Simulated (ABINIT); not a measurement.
# ZrSe2 (P-3m1): a self-consistent loop beyond G0W0, cycle by cycle, part 3 of 3

How far does self-consistency move the gap of ZrSe2 (P-3m1)?

ABINIT 10.8.3; PBE and many-body steps on it, plane waves. Known limits of the many-body steps: not at the basis limit; exchange with frozen shells missing; mesh may overstate the screening; no spin-orbit coupling; coarse k mesh.

So far. Step 11 (evGW, cycle 1): Against G0W0 in ABINIT (3×3×2 mesh, 219 bands, screening to 163.3 eV, Godby-Needs plasmon pole), the gap moves by +0.407 eV. Step 14 (evGW, cycle 2): Against the cycle before, the gap moves by +0.019 eV.

### Step 15. Screening, 3×3×2 mesh, 219 bands, screening to 163.3 eV

This step: RPA screening on PBE, plane waves, norm-conserving pseudopotentials.

File run.abi:

```
acell 3*1.0 Angstrom
rprim 
  3.765999999623 0.000000000087 0.000000000000
  -1.882999999887 3.261451670282 0.000000000000
  0.000000000000 0.000000000000 6.150000000000
ntypat 2
znucl 40 34
natom 3
typat 1 2 2
xred 
  -0.000000000000 -0.000000000000 0.000000000000
  0.666666666667 0.333333333333 0.741954167904
  0.333333333333 0.666666666667 0.258045832096
pp_dirpath "pseudos"
pseudos "Zr.upf, Se.upf"
ecut 39
ngkpt 3 3 2
nshiftk 1
shiftk 0 0 0
kptopt 1
chksymbreak 0
istwfk *1
occopt 1
irdwfk 1
optdriver 3
nband 219
ecuteps 6
inclvkb 2
awtr 1
symchi 1
gwcalctyp 10
mbpt_sciss 1.870 eV
nqptdm 1
qptdm 
  0 0 0
indata_prefix "in"
outdata_prefix "out"
tmpdata_prefix "tmp"
```

Command:

```console
$ OMP_NUM_THREADS=1 mpirun -n 8 abinit run.abi > log
```

The log of the run:

```text
.Version 10.8.3 of ABINIT. v10.8.2 released Aug 2026.

 Symmetries : space group P-3 m 1 (#164); Bravais hP (primitive hexag.)
[... echo of the input left out ...]
== DATASET  1 ==================================================================
-   mpi_nproc: 8, omp_nthreads: 1 (-1 if OMP is not activated)

--- !DatasetInfo
iteration_state: {dtset: 1, }
dimensions: {natom: 3, nkpt: 6, mband: 219, nsppol: 1, nspinor: 1, nspden: 1, mpw: 5958, }
cutoff_energies: {ecut:  39.0, pawecutdg:  -1.0, }
[...]
[... chi0 elements left out ...]
 For q-point:  0.000010 0.000020 0.000030
  dielectric constant =  17.0807
  dielectric constant without local fields =  18.8147

  Average fulfillment of the sum rule on Im[epsilon] for q-point    1 :     79.62  [%]
[... wings left out ...]
== END DATASET(S) ==============================================================
================================================================================

 -outvars: echo values of variables after computation  --------
           etotal      0.0000000000E+00
            nband         219
             nkpt           6
          spgroup         164
 [... the other variables as echoed above ...]

 Calculation completed.
```

It took 14 s on 8 MPI ranks of Arm Neoverse V1, shared host; peak memory 1.8 GiB; 1.9 min of CPU time.

This step gave:

| Item | Value |
| --- | --- |
| ε∞ with local fields, on this mesh, along the program's q direction | 17.08 |
| the same without local fields | 18.81 |
| plasma frequency | 28.34 eV |
| plane waves in the screening matrix | 373 |

This screening uses the functional's bands under a rigid shift, the mean opening of the cycle before.

### Step 16. Screening, 3×3×2 mesh, 219 bands, screening to 163.3 eV

This step: RPA screening on PBE from quasiparticle energies, plane waves, norm-conserving pseudopotentials.

run.abi, as its differences from that of step 15:

```diff
@@ -30,7 +30,11 @@
 symchi 1
+irdqps 1
 gwcalctyp 10
-mbpt_sciss 1.870 eV
-nqptdm 1
+nqptdm 5
 qptdm 
-  0 0 0
+  0.3333333333 0.0000000000 0.0000000000
+  0.3333333333 0.3333333333 0.0000000000
+  0.0000000000 0.0000000000 0.5000000000
+  0.3333333333 0.0000000000 0.5000000000
+  0.3333333333 0.3333333333 0.5000000000
 indata_prefix "in"
```

File mrgscr.stdin:

```
2
merged
q0_SCR
out_SCR
1
```

Command:

```console
$ OMP_NUM_THREADS=1 mpirun -n 8 abinit run.abi > log; mrgscr < mrgscr.stdin
```

The log of the run:

```text
.Version 10.8.3 of ABINIT. v10.8.2 released Aug 2026.

 Symmetries : space group P-3 m 1 (#164); Bravais hP (primitive hexag.)
[... echo of the input left out ...]
== DATASET  1 ==================================================================
-   mpi_nproc: 8, omp_nthreads: 1 (-1 if OMP is not activated)

--- !DatasetInfo
iteration_state: {dtset: 1, }
dimensions: {natom: 3, nkpt: 6, mband: 219, nsppol: 1, nspinor: 1, nspden: 1, mpw: 5958, }
cutoff_energies: {ecut:  39.0, pawecutdg:  -1.0, }
[...]
q-point number  1        q = ( 0.333333, 0.000000, 0.000000) [r.l.u.]
--------------------------------------------------------------------------------
[... chi0 elements left out ...]
  Average fulfillment of the sum rule on Im[epsilon] for q-point    2 :     82.63  [%]

--------------------------------------------------------------------------------
  q-point number  2        q = ( 0.333333, 0.333333, 0.000000) [r.l.u.]
--------------------------------------------------------------------------------
[... chi0 elements left out ...]
  Average fulfillment of the sum rule on Im[epsilon] for q-point    3 :     79.55  [%]

 [... 3 further q-points ...]
```

Wall time 26 s (8 MPI ranks); peak memory 1.7 GiB.

Numbers from this step:

* plasma frequency: 28.34 eV
* plane waves in the screening matrix: 373

This screening reads the quasiparticle levels of the cycle before.

### Step 17. evGW, cycle 3

This step: evGW on PBE, plane waves, norm-conserving pseudopotentials.

run.abi, as its differences from that of step 16:

```diff
@@ -24,12 +24,10 @@
 irdwfk 1
-optdriver 3
+optdriver 4
 nband 219
-ecuteps 6
-inclvkb 2
-awtr 1
-symchi 1
-irdqps 1
 gwcalctyp 10
-nqptdm 5
-qptdm 
+ecutsigx 39
+symsigma 1
+nkptgw 6
+kptgw 
+  0.0000000000 0.0000000000 0.0000000000
   0.3333333333 0.0000000000 0.0000000000
@@ -39,2 +37,13 @@
   0.3333333333 0.3333333333 0.5000000000
+bdgw 
+  17 27
+  17 27
+  17 27
+  17 27
+  17 27
+  17 27
+ecuteps 6
+irdscr 1
+ppmodel 1
+irdqps 1
 indata_prefix "in"
```

Command:

```console
$ OMP_NUM_THREADS=1 mpirun -n 8 abinit run.abi > log
```

The log of the run:

```text
.Version 10.8.3 of ABINIT. v10.8.2 released Aug 2026.

 Symmetries : space group P-3 m 1 (#164); Bravais hP (primitive hexag.)
[... echo of the input left out ...]
== DATASET  1 ==================================================================
-   mpi_nproc: 8, omp_nthreads: 1 (-1 if OMP is not activated)

--- !DatasetInfo
iteration_state: {dtset: 1, }
dimensions: {natom: 3, nkpt: 6, mband: 219, nsppol: 1, nspinor: 1, nspden: 1, mpw: 5958, }
cutoff_energies: {ecut:  39.0, pawecutdg:  -1.0, }
[...]
.  kptgw no:  4; Maximum DeltaE = (   0.000   0.000) for band index:  1
.  kptgw no:  5; Maximum DeltaE = (  -0.000   0.000) for band index: 10
.  kptgw no:  6; Maximum DeltaE = (   0.000   0.000) for band index:  1

== END DATASET(S) ==============================================================
================================================================================

 -outvars: echo values of variables after computation  --------
           etotal      0.0000000000E+00
            nband         219
             nkpt           6
          spgroup         164
 [... the other variables as echoed above ...]

 Calculation completed.
```

It took 1.8 min on 8 MPI ranks; peak memory 2.6 GiB; 15 min of CPU time.

Numbers from this step:

```yaml
quasiparticle_gap_on_the_mesh: 2.159 eV
gap_of_the_density_functional_on_the_mesh: 0.4718 eV
k_of_the_valence_top: 0, 0, 0
k_of_the_conduction_bottom: 0.3333, 0, 0.5
least_direct_quasiparticle_gap_on_the_computed_points: 3.030 eV
```

Against the cycle before, the gap moves by +0.002 eV.

### Step 18. The runs together

Times are wall times on 8 MPI ranks of Arm Neoverse V1, shared host, good to a factor of about two. A run's time includes the screening step that it read.

```tsv
run	mesh	bands	screening cutoff (eV)	DFT gap (eV)	gap on the mesh (eV)	direct (eV)	ε∞ used	time
G0W0	3×3×2	219	163.3	0.472	1.731	2.526	33.17	55 s
evGW0, cycle 1	3×3×2	219	163.3	0.472	2.071	2.938	33.17	2.4 min
evGW0, cycle 2	3×3×2	219	163.3	0.472	1.878	2.705	33.17	2.4 min
evGW0, cycle 3	3×3×2	219	163.3	0.472	1.902	2.734	33.17	2.4 min
evGW0, cycle 4	3×3×2	219	163.3	0.472	1.898	2.730	33.17	2.4 min
evGW, cycle 1	3×3×2	219	163.3	0.472	2.138	3.006	18.43	2.5 min
evGW, cycle 2	3×3×2	219	163.3	0.472	2.157	3.029	17.17	2.5 min
evGW, cycle 3	3×3×2	219	163.3	0.472	2.159	3.030	17.08	2.5 min
```

### Step 19. Results

| Quantity | Value |
| --- | --- |
| G0W0 | 1.731 eV |
| evGW0, cycle 1 | 2.071 eV |
| evGW0, cycle 2 | 1.878 eV |
| evGW0, cycle 3 | 1.902 eV |
| evGW0, cycle 4 | 1.898 eV |
| evGW, cycle 1 | 2.138 eV |
| evGW, cycle 2 | 2.157 eV |
| evGW, cycle 3 | 2.159 eV |
| known limits | not at the basis limit; exchange with frozen shells missing; mesh may overstate the screening; no spin-orbit coupling; coarse k mesh |

**Reading.** Only the bands that the input lists are updated; the others, empty or deep, keep the functional's energies or take a rigid shift. The evGW loop starts from the last levels of evGW0, so its cycles and time come on top of those. evGW0 ends at 1.90 eV, +0.17 eV from G0W0, after 4 cycles that took 7.3 min beside the first screening; the last moved the gap by 0.004 eV. evGW ends at 2.16 eV, +0.43 eV from G0W0, after 3 cycles that took 7.5 min beside the first screening; the last moved the gap by 0.002 eV. The first cycle of evGW0 takes the full correction, without the factor Z, so it overshoots the one-shot value. Against experiment, by evGW, cycle 3: the gap of 2.16 eV lies +0.96 eV from the measured 1.2 eV (indirect, quoted 2022). These are gaps on the mesh, at modest bands and cutoff. The calculation has static nuclei and no excitons; a measured gap holds zero-point and thermal motion, which mostly lowers it. Bands and cutoff are finite, so the gap is not at the basis limit. The miss can reach some tenths of an eV and take either sign; the mesh is an error of its own. A denser mesh or path gives a starting gap of 0.19 eV: the GW mesh misses a band edge, so its gaps are not the fundamental one. The 3×3×2 mesh is coarse for this cell, which bears on the long-range parts of exchange and screening. The norm-conserving file of at least one element keeps a d shell over frozen s and p shells of the same row. Exchange with those shells is missing from the self-energy, an error of 0.3 to 0.9 eV in cases checked, whose sign depends on which edge lies on those atoms. For the PBE start: The RPA ε∞ on this mesh reaches over 25; with a narrow direct gap a coarse mesh can overstate it, and the correction is then too small. In the updated screening the q = 0 part is built from Kohn-Sham bands under a rigid shift, the other q from the quasiparticle levels. The many-body steps are scalar-relativistic: spin-orbit coupling is not in them.

[Paths, hosts, dates, memory and timing lines, banners, echoed tables and standing remarks are left out of the program output.]

[Logs are printed without paths, hosts, clocks, repeated set-up lines and the standing remarks that a program may print on its own settings, such as how far it seeks lower states.]

[Runs of the session that timed out or met a known fault of the program may be left out.]

[Hosts, paths, dates, database ids (printed as entryN), source tags and the programs' standing remarks are cut or masked in the printed files.]

[G0W0 gaps are taken among the corrected bands and points alone; a level outside them can change the order at an edge.]

[Where the unnamed code stands beside ABINIT at settings called matched, ABINIT's density can come from a denser mesh and the files from another edition; pairs whose starting gaps differed by over 0.03 eV were left out, so agreement reads better than it is.]
